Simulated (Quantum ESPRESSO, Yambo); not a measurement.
An input for Yambo 5.3.0 (RbBr (Fm-3m)):

```
HF_and_locXC
gw0
dyson
ppa
em1d
rim_cut
RandQpts= 1000000
RandGvec= 1 RL
EXXRLvcs= 76 Ry
VXCRLvcs= 304 Ry
Chimod= "HARTREE"
% BndsRnXp
 1 | 195 |
%
NGsBlkXp= 14.5 Ry
% LongDrXp
 1 | 1 | 1 |
%
% GbndRnge
 1 | 195 |
%
DysSolver= "n"
ExtendOut
PPAPntXp= 27.21138 eV
% QPkrange
 1 | 8 | 10 | 16 |
%
GfnQPdb= "E < ./gw3_fix/ndb.QP"
```

The database entry behind the starting cell differs from later determinations by our own check (about 0.5 % short), so it need not match the best structure at ambient conditions.

```sh
OMP_NUM_THREADS=1 mpirun -n 16 yambo -F gw4.in -J gw4,gw1_W -C gw4 > gw4.log
```

The stored states that it reads are on a 4×4×4 mesh. The structure is cubic, space group Fm-3m (No. 225). Conventional cell: a = 6.854 Å, b = 6.854 Å, c = 6.854 Å, α = 90.00°, β = 90.00°, γ = 90.00°. Rb has 6 Br at 3.43 Å nearest. Nearest to Br lie 6 Rb at 3.43 Å. Farther neighbours and most contacts between anions are not listed.

Question: How long will it take on 16 MPI ranks of AMD EPYC 7R43, shared host, and how much memory?

It took 14 min; on shared hardware allow 7 min to 28 min. Peak host memory was 8.3 GiB.

The screening grows as filled bands × empty bands × pairs of k points, times the square of the screening basis for the matrix.

[Paths, hosts, dates, memory and timing lines, banners, echoed tables and standing remarks are left out of the program output.]

[Logs are printed without paths, hosts, clocks, repeated set-up lines and the standing remarks that a program may print on its own settings, such as how far it seeks lower states.]

[Runs of the session that timed out or met a known fault of the program may be left out.]

[Hosts, paths, dates, database ids (printed as entryN), source tags and the programs' standing remarks are cut or masked in the printed files.]

[This study's Quantum ESPRESSO runs used version 7.5.]
